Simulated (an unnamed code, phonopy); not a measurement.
Entries from a set of simulations; values are calculated unless marked as measured.

```cif
data_pt
_symmetry_space_group_name_H-M 'Fm-3m'
_symmetry_Int_Tables_number 225
_cell_length_a 3.8934
_cell_length_b 3.8934
_cell_length_c 3.8934
_cell_angle_alpha 90.000
_cell_angle_beta 90.000
_cell_angle_gamma 90.000
_cell_volume 59.02
loop_
_atom_site_label
_atom_site_type_symbol
_atom_site_symmetry_multiplicity
_atom_site_Wyckoff_symbol
_atom_site_fract_x
_atom_site_fract_y
_atom_site_fract_z
_atom_site_occupancy
Pt1 Pt 4 a 0.00000 0.00000 0.00000 1
_calc_subject 'Grüneisen parameters and expansion of Pt (Fm-3m)'
_calc_method 'DFT LDA, scalar-relativistic, plane waves, PAW; PAW set soft_1'
_calc_program 'unnamed code and phonopy 4.10.0'
_calc_settings_of_one_run 'cutoff 420 eV, 20×20×20 k-mesh, Methfessel-Paxton occupations, smearing width 0.2 eV, search for lower states off, 4×4×4 q-mesh, PAW set soft 1'
_calc_cost '14 runs, 7.8 min in all on 8 threads of Arm Neoverse V2, shared host (the runs of this entry)'
_calc_notes 'The fit leaves out the electrons’ free energy, which adds to C_P and to the expansion of a metal at high temperature.'
_calc_volume_expansion_coefficient_at_300_k '26.13 1e-6/K'
_calc_isothermal_bulk_modulus_at_300_k '291.7 GPa'
_calc_c_p_at_300_k '24.72 J/mol-atom/K'
_calc_grueneisen_parameter_at_300_k '2.826'
_calc_mean_mode_grueneisen_parameter_at_300_k '2.77'
```

[Logs are printed without paths, hosts, clocks, repeated set-up lines and the standing remarks that a program may print on its own settings, such as how far it seeks lower states.]

[Hosts, paths, dates, database ids (printed as entryN), source tags and the programs' standing remarks are cut or masked in the printed files.]

[A step with changed settings may run another functional than the one named; its input shows which.]
